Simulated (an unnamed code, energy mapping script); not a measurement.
## Spin model of EuGe3Ir from collinear orders

How strongly do the moments of EuGe3Ir couple under PBE+U (6 eV)? The plan is to run several orders and fit a Heisenberg model.

Calculated with the unnamed code; PBE with U = 6 eV on Eu f, ortho-atomic projectors; plane waves, U on orthogonalised atomic orbitals unless named otherwise, collinear spin, no spin–orbit coupling.

**What experiment says.**

For EuIrGe3, tetragonal BaNiSn3-type (In-flux-grown single crystal), “Magnetic properties and complex magnetic phase diagram in non centrosymmetric EuRhGe3 and EuIrGe3 single crystals” (2015, arxiv:1503.00936) gives, by magnetic susceptibility at 0.1 T: ordering temperature (TN1, paramagnetic to amplitude-modulated AFM) 12.4 K [measured in 0.1 T; upper transition, into the incommensurate amplitude-modulated phase …].

## 1. Starting point

The structure is tetragonal, space group I4mm (No. 107). Conventional cell: a = 4.472 Å, b = 4.472 Å, c = 10.135 Å, α = 90.00°, β = 90.00°, γ = 90.00°. Eu has 12 Ge at 3.28 to 3.42 Å and 5 Ir at 3.52 Å nearest. Ge has 2 Ir at 2.47 Å and 6 Ge at 2.77 to 3.16 Å and 4 Eu at 3.34 to 3.42 Å nearest. Nearest to Ge lie 1 Ir at 2.40 Å and 4 Ge at 2.77 Å and 4 Eu at 3.28 Å. Ir has 5 Ge at 2.40 to 2.47 Å and 5 Eu at 3.52 Å nearest. Farther neighbours are not listed.

As a file:

```cif
data_structure
_symmetry_space_group_name_H-M 'I4mm'
_symmetry_Int_Tables_number 107
_cell_length_a 4.4723
_cell_length_b 4.4723
_cell_length_c 10.1347
_cell_angle_alpha 90.000
_cell_angle_beta 90.000
_cell_angle_gamma 90.000
_cell_volume 202.71
loop_
_atom_site_label
_atom_site_type_symbol
_atom_site_symmetry_multiplicity
_atom_site_Wyckoff_symbol
_atom_site_fract_x
_atom_site_fract_y
_atom_site_fract_z
_atom_site_occupancy
Eu1 Eu 2 a 0.00000 0.00000 0.00035 1
Ge1 Ge 4 b 0.50000 0.00000 0.24508 1
Ge2 Ge 2 a 0.50000 0.50000 0.08438 1
Ir1 Ir 2 a 0.00000 0.00000 0.34772 1
```

The cell comes from a database of computed structures, and need not be the one that the compound takes in experiment.

A Hubbard U penalises fractional filling of the shell. It raises the cost of virtual hops to the neighbours, so couplings that rest on such hops usually weaken.

## 2. Probe run

One run in the crystal's own cell, under PBE with U = 5.4 eV on Eu f, ortho-atomic projectors, shows which elements keep a moment. Transition or f elements with 0.3 μB or more enter the spin model; moments induced on other atoms do not.

input.yaml reads:

```yaml
crystal:
  lattice:
    - [-2.236154, 2.236154, 5.067373]
    - [2.236154, -2.236154, 5.067373]
    - [2.236154, 2.236154, -5.067373]
  atoms:
    - { symbol: Eu, position: [0.000351, 0.000351, 0.0], spin: 7.0 }
    - { symbol: Ge, position: [0.245076, 0.745076, 0.5] }
    - { symbol: Ge, position: [0.745076, 0.245076, 0.5] }
    - { symbol: Ge, position: [0.584381, 0.584381, 0.0] }
    - { symbol: Ir, position: [0.347716, 0.347716, 0.0] }
magnetization:
  spin_polarized: true
kpoints:
  mp_grid: { grid: [9, 9, 9] }
hamiltonian:
  xc: pbe
  hubbard:
    sites: [{ species: Eu, l: f, u_eff: 5.4 }]
    projectors: ortho-atomic
scf:
  occupations: { method: fermi_dirac, width: 0.1 }
output:
  eigenvalues: true
```

Launch:

```sh
dft run input.yaml --threads 4 --pin off --max-ram 8192MiB --backend cpu --events-out ev --progress --plain --runs-dir out
```

Numbers of over 12 decimals in the logs are rounded to 6 here.

Log:

```text
Engine: dft, aarch64-unknown-linux-gnu
Pseudopotentials: kind: paw
Pseudopotential: Eu, paw, valence charge 17, recommended cutoff 420 eV (normal), Eu.paw
Pseudopotential: Ge, paw, valence charge 14, recommended cutoff 420 eV (normal), Ge.paw
Pseudopotential: Ir, paw, valence charge 17, recommended cutoff 420 eV (normal), Ir.paw
Functional definition: PBE
  parameter kappa = 0.804
  parameter beta = 0.066725
  exchange = pbe_x(kappa = kappa, mu = beta*pi^2/3)
  correlation = pbe_c(beta = beta)
Crystal: 5 atoms, lattice volume = 101.355 Å³
Basis set: ecut = 420 eV, 1985 PW (Γ)
Bands: 51, of which v1, the nominal top of the filled ones, is band 38 counted from 1 (37 counted from 0)
Symmetry: 8 space group operations
Space group: I4mm (ITA 107), of the structure as read, at distance tolerance 4.7e-5 Å
Magnetic group: BNS 107.227 (UNI 887), of the structure as read, at distance tolerance 4.7e-5 Å
k-points: 75 of 729 (time reversal used)
Non-local potential: Eu, projectors of the file, l = 0: 3, l = 1: 2, l = 2: 2, l = 3: 3
Non-local potential: Ge, projectors of the file, l = 0: 2, l = 1: 2, l = 2: 3, l = 3: 1
Non-local potential: Ir, projectors of the file, l = 0: 3, l = 1: 2, l = 2: 2, l = 3: 1
PAW form: soft (Blöchl's): semilocal exchange-correlation on the pseudo side does not see the compensation charge
PAW one-centre angular grid: Eu, 590 points (default); XC on 64 Gauss nodes
PAW one-centre angular grid: Ge, 590 points (default); XC on 64 Gauss nodes
PAW one-centre angular grid: Ir, 590 points (default); XC on 64 Gauss nodes
Initial density: superposition of atomic densities (chi_scale 0.1, normalization cell, long waves kept (reshape's long-wave potential 0.01 eV rms))
Initial wavefunctions: pseudopotential atomic-orbital guess
Functional: x = pbe(κ = 0.804, μ = 0.219515), c = pbe(β = 0.066725)
SCF iter   1: F=—  HF=-33587.978415 eV  |F-HF|=—  |Δ(HF+E_count)|=         —  Δρ=3.77e-2 (↑3.77e-2 ↓2.57e-2)  dr2=1.73e0  dr2_m=4.71e-1  M=6.820 μB ∫|m|=6.955 μB  β_m=0.30  ethr=3.10e-3  ⟨swp⟩=6.2  Hψ=26544  notcnv=0  defer=13
preconditioner: auto → Kerker (q_TF=auto, 2.600 Å⁻¹)  [metal: Δε(μ)=0.030 eV  Ē_g=18.753 eV  σ=0.100 eV  W_gap=0.08  n_scr=32 (ndim 8)  ℏωp=30.0 eV  f_vac=0.000  D(μ)=1.66/eV (n_scr^D=10)]
spin=Collinear: Kerker preconditioning applied to the charge; magnetization (m = ρ↑ − ρ↓) channel mixes plain (no charge-response kernel on spin).
SCF iter   2: F=—  HF=-33588.388489 eV  |F-HF|=—  |Δ(HF+E_count)|=   4.10e-1  Δρ=2.55e-2 (↑2.55e-2 ↓1.83e-2)  dr2=8.97e-1  dr2_m=2.15e-1  M=6.857 μB ∫|m|=7.001 μB  β_m=0.53  ethr=2.28e-3  ⟨swp⟩=2.9  Hψ=11374  notcnv=0  defer=1
[...]
SCF iter   4: F=—  HF=-33589.347438 eV  |F-HF|=—  |Δ(HF+E_count)|=   1.71e-5  Δρ=3.62e-5 (↑3.53e-5 ↓3.62e-5)  dr2=2.12e-5  dr2_m=4.44e-8  M=6.970 μB ∫|m|=7.141 μB  β_m=0.69  ethr=7.91e-8  ⟨swp⟩=2.0  Hψ=9097  notcnv=0
SCF iter   5: F=—  HF=-33589.347432 eV  |F-HF|=—  |Δ(HF+E_count)|=   6.45e-6  Δρ=2.80e-5 (↑2.80e-5 ↓1.21e-5)  dr2=1.72e-6  dr2_m=1.49e-7  M=6.970 μB ∫|m|=7.141 μB  β_m=0.66  ethr=2.79e-8  ⟨swp⟩=2.1  Hψ=11018  notcnv=0
SCF iter   6: F=—  HF=-33589.347432 eV  |F-HF|=—  |Δ(HF+E_count)|=   9.56e-8  Δρ=8.83e-6 (↑8.83e-6 ↓6.64e-6)  dr2=2.64e-7  dr2_m=8.57e-9  M=6.970 μB ∫|m|=7.141 μB  β_m=0.83  ethr=2.26e-9  ⟨swp⟩=2.2  Hψ=11204  notcnv=0
SCF iter   7: F=—  HF=-33589.347432 eV  |F-HF|=—  |Δ(HF+E_count)|=   2.29e-7  Δρ=5.39e-6 (↑5.39e-6 ↓2.52e-6)  dr2=6.69e-8  dr2_m=4.59e-9  M=6.970 μB ∫|m|=7.140 μB  β_m=0.76  ethr=3.48e-10  ⟨swp⟩=2.0  Hψ=11620  notcnv=0
SCF iter   8: F=-33589.347432 eV  HF=-33589.347432 eV  |F-HF|=1.32e-8  |Δ(HF+E_count)|=  6.55e-10  Δρ=1.50e-6 (↑1.50e-6 ↓1.35e-6)  dr2=1.18e-8  dr2_m=9.03e-11  M=6.970 μB ∫|m|=7.140 μB  ethr=8.80e-11  ⟨swp⟩=2.8  Hψ=25045  notcnv=0
SCF 1 converged in 8 iterations: F = -33589.347432 eV  dr2 = 1.18e-8
[...]
SCF converged after 17 iterations (9 of them in the search for the orbital order of the open f shells)
Magnetization: 6.9697 μB (41.4848 up, 34.5152 down)
Absolute magnetization: 7.1395 μB (∫|ρ↑−ρ↓|, with the PAW one-centre terms)
Spin contamination: 0.1038 ħ² per cell (⟨S²⟩ above its minimum at these occupations)
Per-site moments (μB) at R_I (Å): [(6.898737, 1.350963), (-0.010083, 1.017334), (-0.010083, 1.017334), (-0.0076424, 0.989398), (-0.029577, 0.989398)]
Free energy (F): -33589.347432 eV
Harris-Foulkes:  -33589.347432 eV  (|F-HF|=1.32e-8)
Internal energy: -33589.290398 eV  (E = F + TS)
E sigma→0 (E₀):  -33589.318915 eV
Entropy (-TS):   -0.057034 eV (-11.407 meV/atom)
Fermi energy:    13.257489 eV
--- Per-component energies (eV) ---
  E_band       = -493.254164
  E_kinetic    = 1309.660722
  E_local      = -10018.517893  (includes V_loc(G=0)·N_el)
  E_nonlocal   = 1805.037610
  E_hartree    = 4259.703695
  E_xc         = -673.266268
  E_vxc        = -698.659350  (∫ρ·V_xc dr)
  E_hubbard    = 0.235087  (on-site DFT+U / exact-exchange correction)
  E_vhub       = -18.251844  (the Hubbard potential's part of the band-sum identity)
  E_paw        = -21671.582626  (= ΣΔE_a)
  E_vpaw       = -1391.931307  (= ΣTr[D̂ρ^β])
  E_aug_tail   = 0.001071  (compensation charges beyond the density's cutoff)
  E_ewald      = -8600.561797
  E_smearing   = -0.057034  (= −TS)
  E_closure    = 0.000000  (closes the sum)
  Σ components = -33589.347432   (vs F -33589.347432, Δ=0.00e0)
--- Band table (eV; the first three rows and the last of 150) ---
  k-point 0 ↑: bands = [... 34 lower, 11.8227, 11.8227, 11.9368, 11.9399, 12.0074, 12.2602, 12.2602, 13.9780, ... 9 higher]
  k-point 1 ↑: bands = [... 34 lower, 11.7949, 11.8240, 11.8580, 11.9539, 11.9806, 12.4031, 12.5909, 12.9367, ... 9 higher]
  k-point 2 ↑: bands = [... 34 lower, 11.7764, 11.8171, 11.8661, 11.9736, 11.9776, 12.0966, 12.1774, 12.7199, ... 9 higher]
  k-point 74 ↓: bands = [... 34 lower, 14.6695, 15.5092, 15.8747, 16.0114, 16.3472, 16.4705, 16.5185, 17.5768, ... 9 higher]
Occupation matrices written to <dir>
```

Elapsed: 1.8 min, on 4 threads of Arm Neoverse N1, shared host; peak memory 1 GiB.

The column dr2 measures how far the density is from self-consistency, as an energy; F and HF (Harris–Foulkes) agree once it is small.

Spin moment in the sphere by atom:

```csv
atom,spin moment in the sphere (μB)
Eu1,6.90
Ge2,-0.01
Ge3,-0.01
Ge4,-0.01
Ir5,-0.03
```

The run ends ferromagnetic; Eu carries the moments.

## 3. A run to fix the orbital filling

A corrected shell can settle in several orbital fillings. One parallel run, with an occupation width a fifth wider than the orders use, therefore is to supply the occupation matrices. All orders start from them.

Changes to input.yaml since step 2:

```diff
@@ -18,6 +18,6 @@
   hubbard:
-    sites: [{ species: Eu, l: f, u_eff: 5.4 }]
+    sites: [{ species: Eu, l: f, u_eff: 6.0 }]
     projectors: ortho-atomic
 scf:
-  occupations: { method: fermi_dirac, width: 0.1 }
+  occupations: { method: fermi_dirac, width: 0.12 }
 output:
```

Log:

```text
[...]
Crystal: 5 atoms, lattice volume = 101.355 Å³
Basis set: ecut = 420 eV, 1985 PW (Γ)
Bands: 51, of which v1, the nominal top of the filled ones, is band 38 counted from 1 (37 counted from 0)
Symmetry: 8 space group operations
[...]
k-points: 75 of 729 (time reversal used)
[...]
SCF iter   1: F=—  HF=-33587.878529 eV  |F-HF|=—  |Δ(HF+E_count)|=         —  Δρ=3.97e-2 (↑3.97e-2 ↓2.57e-2)  dr2=1.90e0  dr2_m=4.95e-1  M=6.848 μB ∫|m|=6.983 μB  β_m=0.30  ethr=3.10e-3  ⟨swp⟩=6.2  Hψ=26455  notcnv=0  defer=20
[...]
SCF iter   8: F=-33589.335409 eV  HF=-33589.335409 eV  |F-HF|=7.72e-9  |Δ(HF+E_count)|=   1.01e-8  Δρ=1.89e-6 (↑1.89e-6 ↓1.86e-6)  dr2=2.49e-8  dr2_m=6.83e-11  M=6.980 μB ∫|m|=7.149 μB  ethr=1.32e-10  ⟨swp⟩=3.5  Hψ=25283  notcnv=0
SCF 1 converged in 8 iterations: F = -33589.335409 eV  dr2 = 2.49e-8
[...]
SCF converged after 17 iterations (9 of them in the search for the orbital order of the open f shells)
Magnetization: 6.9802 μB (41.4901 up, 34.5099 down)
Absolute magnetization: 7.1480 μB (∫|ρ↑−ρ↓|, with the PAW one-centre terms)
[...]
Per-site moments (μB) at R_I (Å): [(6.908965, 1.350963), (-0.00996927, 1.017334), (-0.00996927, 1.017334), (-0.00752236, 0.989398), (-0.029259, 0.989398)]
Free energy (F): -33589.335409 eV
[...]
Internal energy: -33589.251807 eV  (E = F + TS)
E sigma→0 (E₀):  -33589.293608 eV
Entropy (-TS):   -0.083602 eV (-16.720 meV/atom)
Fermi energy:    13.253792 eV
[...]
--- Band table (eV; the first three rows and the last of 150) ---
  k-point 0 ↑: bands = [... 34 lower, 11.6136, 11.6136, 11.7314, 11.7325, 11.8068, 12.2524, 12.2524, 13.9650, ... 9 higher]
  k-point 1 ↑: bands = [... 34 lower, 11.5958, 11.6124, 11.6502, 11.7676, 11.7773, 12.3946, 12.5663, 12.9089, ... 9 higher]
  k-point 2 ↑: bands = [... 34 lower, 11.5762, 11.6050, 11.6555, 11.7661, 11.8415, 11.9738, 12.1383, 12.6993, ... 9 higher]
  k-point 74 ↓: bands = [... 34 lower, 14.6712, 15.5147, 15.8807, 16.0115, 16.3523, 16.4749, 16.5172, 17.5905, ... 9 higher]
Occupation matrices written to <dir>
```

Wall time 2 min (4 threads); peak memory 1 GiB.

Read from the output:

* final state: ferromagnetic
* electrons in the corrected shells: 6.942 e
* largest moment: 6.909 μB

## 4. Parallel start in cell A (10 atoms)

Each cell gets its own parallel run on the same mesh, so that most of the mesh error cancels in the differences.

input.yaml reads:

```yaml
crystal:
  lattice:
    - [2.236154, -2.236154, -5.067373]
    - [2.236154, -2.236154, 5.067373]
    - [-4.472308, -4.472308, 0.0]
  atoms:
    - { symbol: Eu, position: [0.499649, 0.500351, 0.5], spin: 7.0 }
    - { symbol: Eu, position: [0.999649, 0.000351, 0.0], spin: 7.0 }
    - { symbol: Ge, position: [0.504924, 0.995076, 0.25] }
    - { symbol: Ge, position: [0.004924, 0.495076, 0.75] }
    - { symbol: Ge, position: [0.004924, 0.495076, 0.25] }
    - { symbol: Ge, position: [0.504924, 0.995076, 0.75] }
    - { symbol: Ge, position: [0.915619, 0.084381, 0.5] }
    - { symbol: Ge, position: [0.415619, 0.584381, 0.0] }
    - { symbol: Ir, position: [0.152284, 0.847716, 0.5] }
    - { symbol: Ir, position: [0.652284, 0.347716, 0.0] }
magnetization:
  spin_polarized: true
kpoints:
  mp_grid: { grid: [6, 6, 5] }
hamiltonian:
  xc: pbe
  hubbard:
    sites:
      - { species: Eu, l: f, u_eff: 6.0 }
      - { site: 0, l: f, u_eff: 6.0, starting_ns: [{ spin: up, occupation_matrix: eu1_major }, { spin: down, occupation_matrix: eu1_minor }] }
      - { site: 1, l: f, u_eff: 6.0, starting_ns: [{ spin: up, occupation_matrix: eu1_major }, { spin: down, occupation_matrix: eu1_minor }] }
    projectors: ortho-atomic
    occupation_matrices:
      eu1_major:
        matrix:
          - [0.987, 0.0, 0.0, 0.0, 0.0, 0.0, 0.0]
          - [0.0, 0.992, 0.0, 0.0, 0.0, -0.003, 0.0]
          - [0.0, 0.0, 0.992, 0.0, 0.0, 0.0, 0.003]
          - [0.0, 0.0, 0.0, 0.992, 0.0, 0.0, 0.0]
          - [0.0, 0.0, 0.0, 0.0, 0.986, 0.0, 0.0]
          - [0.0, -0.003, 0.0, 0.0, 0.0, 0.991, 0.0]
          - [0.0, 0.0, 0.003, 0.0, 0.0, 0.0, 0.991]
      eu1_minor:
        matrix:
          - [0.002, 0.0, 0.0, 0.0, 0.0, 0.0, 0.0]
          - [0.0, 0.001, 0.0, 0.0, 0.0, 0.0, 0.0]
          - [0.0, 0.0, 0.001, 0.0, 0.0, 0.0, 0.0]
          - [0.0, 0.0, 0.0, 0.002, 0.0, 0.0, 0.0]
          - [0.0, 0.0, 0.0, 0.0, 0.002, 0.0, 0.0]
          - [0.0, 0.0, 0.0, 0.0, 0.0, 0.001, 0.0]
          - [0.0, 0.0, 0.0, 0.0, 0.0, 0.0, 0.001]
scf:
  occupations: { method: fermi_dirac, width: 0.1 }
output:
  eigenvalues: true
  write_density: true
  write_potential: true
  elf: true
  volumetric_format: npy
```

Log:

```text
[...]
Crystal: 10 atoms, lattice volume = 202.711 Å³
Basis set: ecut = 420 eV, 3943 PW (Γ)
Bands: 100, of which v1, the nominal top of the filled ones, is band 76 counted from 1 (75 counted from 0)
Symmetry: 8 space group operations
[...]
k-points: 39 of 180 (time reversal used)
[...]
Starting moments: Σ|m| = 14 μB on 2 of 10 sites
[...]
SCF iter   1: F=—  HF=-67175.847066 eV  |F-HF|=—  |Δ(HF+E_count)|=         —  Δρ=2.05e-1 (↑2.05e-1 ↓1.55e-1)  dr2=9.63e0  dr2_m=5.94e1  M=14.502 μB ∫|m|=14.902 μB  β_m=1.00  ethr=3.10e-3  ⟨swp⟩=5.9  Hψ=25752  notcnv=0  defer=18
[...]
SCF iter   5: F=—  HF=-67175.761308 eV  |F-HF|=—  |Δ(HF+E_count)|=    4.13e0  Δρ=4.41e-3 (↑2.64e-3 ↓4.41e-3)  dr2=2.02e-2  dr2_m=1.91e-2  M=13.974 μB ∫|m|=14.326 μB  β_m=0.30  ethr=4.06e-5  ⟨swp⟩=2.5  Hψ=16105  notcnv=0  defer=743
[...]
spin-set hold released at iteration 5 (site moments contracting): the magnetisation degrees of freedom join the quasi-Newton model from the next iteration; the mixer history was flushed
SCF iter   6: F=—  HF=-67177.121770 eV  |F-HF|=—  |Δ(HF+E_count)|=    1.36e0  Δρ=4.47e-3 (↑3.17e-3 ↓4.47e-3)  dr2=1.19e-2  dr2_m=2.47e-2  M=13.967 μB ∫|m|=14.311 μB  β_m=0.62  ethr=1.33e-5  ⟨swp⟩=2.3  Hψ=13204  notcnv=0  defer=743
[...]
SCF iter  14: F=-67178.647813 eV  HF=-67178.647813 eV  |F-HF|=7.04e-8  |Δ(HF+E_count)|=   3.64e-8  Δρ=2.51e-6 (↑2.51e-6 ↓2.44e-6)  dr2=5.27e-8  dr2_m=2.57e-9  M=13.962 μB ∫|m|=14.299 μB  ethr=6.58e-11  ⟨swp⟩=12.9  Hψ=33540  notcnv=0
SCF 1 converged in 14 iterations: F = -67178.647813 eV  dr2 = 5.27e-8
[...]
SCF converged after 14 iterations
Magnetization: 13.9617 μB (82.9809 up, 69.0191 down)
Absolute magnetization: 14.2968 μB (∫|ρ↑−ρ↓|, with the PAW one-centre terms)
[...]
Per-site moments (μB) at R_I (Å): [(6.909312, 1.350963), (6.909312, 1.350963), (-0.010111, 1.017334), (-0.010111, 1.017334), (-0.010111, 1.017334), (-0.010111, 1.017334), (-0.00716321, 0.989398), (-0.00716321, 0.989398), (-0.029285, 0.989398), (-0.029285, 0.989398)]
Free energy (F): -67178.647813 eV
[...]
Internal energy: -67178.537231 eV  (E = F + TS)
E sigma→0 (E₀):  -67178.592522 eV
Entropy (-TS):   -0.110583 eV (-11.058 meV/atom)
Fermi energy:    13.250304 eV
[...]
--- Specified on-site occupations, and those of the state reported ---
  electrons in the specified blocks: 13.8820 specified, 13.8852 found
  site 0 (l=f) ↑: largest change of an orbital's occupation 0.0007; electrons 6.9310 specified, 6.9322 found; spectral distance 0.0008
[...]
site 1 (l=f) ↓: largest change of an orbital's occupation 0.0006; electrons 0.0100 specified, 0.0104 found; spectral distance 0.0009
[...]
--- Band table (eV; the first three rows and the last of 78) ---
  k-point 0 ↑: bands = [... 72 lower, 11.6228, 11.6523, 11.6978, 11.7136, 11.7334, 11.7357, 11.8091, 11.8814, ... 20 higher]
  k-point 1 ↑: bands = [... 72 lower, 11.6447, 11.6578, 11.6589, 11.7076, 11.7558, 11.7629, 11.7805, 11.8831, ... 20 higher]
  k-point 2 ↑: bands = [... 72 lower, 11.6532, 11.6773, 11.7169, 11.7179, 11.7730, 11.8228, 11.8292, 11.8736, ... 20 higher]
  k-point 38 ↓: bands = [... 72 lower, 15.3149, 15.4984, 15.9702, 16.2166, 16.5064, 16.6257, 17.3967, 17.6504, ... 20 higher]
Occupation matrices written to <dir>
```

It took 2.6 min on 4 threads; peak memory 1.6 GiB; 10 min of CPU time.

Spin moment in the sphere by atom:

```csv
atom,spin moment in the sphere (μB)
Eu1,6.91
Eu2,6.91
Ge3,-0.01
Ge4,-0.01
Ge5,-0.01
Ge6,-0.01
Ge7,-0.01
Ge8,-0.01
Ir9,-0.03
Ir10,-0.03
```

The run ends ferromagnetic.

Spin density in the ab plane at fractional z = 0.500, with atoms of Eu and Ge and Ir within 0.2 Å of it.

Ten even steps from '0' (0 e/Å³) to '9' (15 e/Å³), each cell a mean:
```
00000000000000000
00000000000000000
00000000000000000
00000000000000000
00000000000000000
00000000000000000
00000000121000000
00000001662000000
00000004961000000
00000002310000000
00000000000000000
00000000000000000
00000000000000000
00000000000000000
00000000000000000
00000000000000000
00000000000000000
```
Columns run along a (6.0 Å), rows up along b (6.0 Å). Atoms in or near the plane, at fractional coordinates: Eu at (0.50, 0.50), Ge at (0.92, 0.08), Ir at (0.15, 0.85).

ELF in the ab plane at fractional z = 0.500, with atoms of Eu and Ge and Ir within 0.2 Å of it. It is the smooth field of the valence electrons, not physical close to the nuclei.

Ten even steps from '0' (0.02) to '9' (0.77), each cell a mean:
```
55788534322454445
47778533322355565
68568433211235654
78885332100012444
67753321134311344
44333213799721344
43332138999831244
43320279439830244
32210597049710233
22101698798301222
33211699984001223
55411356520012345
45531111000124555
34553211111235532
25654444322355300
35544444432454100
55455444323454102
```
Columns run along a (6.0 Å), rows up along b (6.0 Å). Atoms in or near the plane, at fractional coordinates: Eu at (0.50, 0.50), Ge at (0.92, 0.08), Ir at (0.15, 0.85).

[end of part 1 of 3]

[Logs and program files are shortened in this print: banners, set-up blocks, solver, clock and traceback lines can be left out without a mark of their own.]

[Logs are printed without paths, hosts, clocks, repeated set-up lines and the standing remarks that a program may print on its own settings, such as how far it seeks lower states.]

[Hosts, paths, dates, database ids (printed as entryN), source tags and the programs' standing remarks are cut or masked in the printed files.]

[Where a cell is said to come from a database of computed structures, the database is the Materials Project.]
